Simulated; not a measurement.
Entries from a set of simulations; values are calculated unless marked as measured.

**Effective band structure of Li3Zn2SbO6**

Symmetry: C2/m, No. 12, monoclinic system. Conventional cell: a = 5.320 Å, b = 9.171 Å, c = 5.271 Å, α = 90.00°, β = 110.29°, γ = 90.00°. Nearest to Sb lie 6 O at 2.02 to 2.03 Å. Nearest to Zn lie 6 O at 2.14 to 2.18 Å. Nearest to O lie 1 Sb at 2.03 Å and 3 Li at 2.15 to 2.25 Å and 2 Zn at 2.16 to 2.18 Å. Nearest to O lie 1 Sb at 2.02 Å and 2 Zn at 2.14 Å and 3 Li at 2.19 to 2.33 Å. Nearest to Li lie 6 O at 2.15 to 2.33 Å. Li has 6 O at 2.18 to 2.25 Å nearest. Farther neighbours and most contacts between anions are not listed.

```yaml
method: DFT, LDA, plane-wave PAW, default files, scalar-relativistic
program: unnamed code
settings: cutoff 420 eV, 6×6×6 k-mesh, Fermi-Dirac occupations, smearing width 0.02 eV, photon energies (21.2, 40.8, 250, 1486.7, 9251.7) eV, gaussian fwhm 0.1 eV, lorentzian fwhm at zero 0.1 eV, lorentzian slope 0.05 eV per eV, sample temperature 300 K, light linear, emission gaussian fwhm 0.5 eV, DOS k mesh 8×8×8, DOS method tetrahedron, spectral half width 0.1 eV, supercell matrix ([0, 2, -1], [0, -1, 2], [2, -1, -1]), paw
cost: 1 run, 15 s in all on 4 threads of Intel Xeon Platinum 8559C (Emerald Rapids), shared host (the runs of this entry)
notes: At 1486.7 eV the valence spectrum has its highest listed peaks within 13 eV at 3.6 eV (Zn 3d), 4.4 eV (Zn 3d) and 4.7 eV (Zn 3d), and the deeper Sb 4d line at 28.2 eV is higher still (without the spin–orbit splitting that a measurement shows). Spin–orbit coupling is left out, which matters for the heavy atoms here. Semilocal Kohn–Sham gaps are too small.
least_gap_of_the_main_run_on_its_meshes_and_path: 2.41 eV
valence_top_among_the_solved_points: -0.04 eV, weight 0.41 at (0.50, 0.67, 0.64) of the small cell's zone
conduction_bottom_among_the_solved_points: 2.41 eV, weight 0.66 at (0.00, 0.00, 0.00) of the small cell's zone
weight_of_the_stored_levels_near_the_edges_6_ev_each_way_at_most_held_by_levels_of_under_half_a_state: 81 %, in 27.3 levels a point
strongest_listed_peak_within_13_ev_of_the_zero_at_1486p7_ev: 4.4 eV binding, mostly Zn 3d
strongest_listed_peak_within_13_ev_of_the_zero_at_21p2_ev: 1.4 eV binding, mostly O 2p
zn_3d_centre_of_the_filled_part: -4.25 eV (10.0 states an atom)
```

In Li3Zn2SbO6, 1 % of the unfolded weight of the stored levels near the edges (6 eV each way at most) lies in levels of weight 0.8 or more, which follow one band of the small cell, and 81 % in levels under 0.5; close or degenerate levels can share a band's weight without a visible splitting, and the cell has a gap of 2.41 eV. At 21.2 eV the valence spectrum has its highest listed peaks within 10.8 eV at 0.2 eV (O 2p), 0.6 eV (O 2p), 0.8 eV (O 2p), 1.4 eV (O 2p) and 1.9 eV (O 2p).

[Logs are printed without paths, hosts, clocks, repeated set-up lines and the standing remarks that a program may print on its own settings, such as how far it seeks lower states.]

[Hosts, paths, dates, database ids (printed as entryN), source tags and the programs' standing remarks are cut or masked in the printed files.]

[Maps of the electrostatic potential energy from the program leave out the sawtooth potential of an applied field or a dipole correction, so their vacuum need not be flat; work functions include it.]
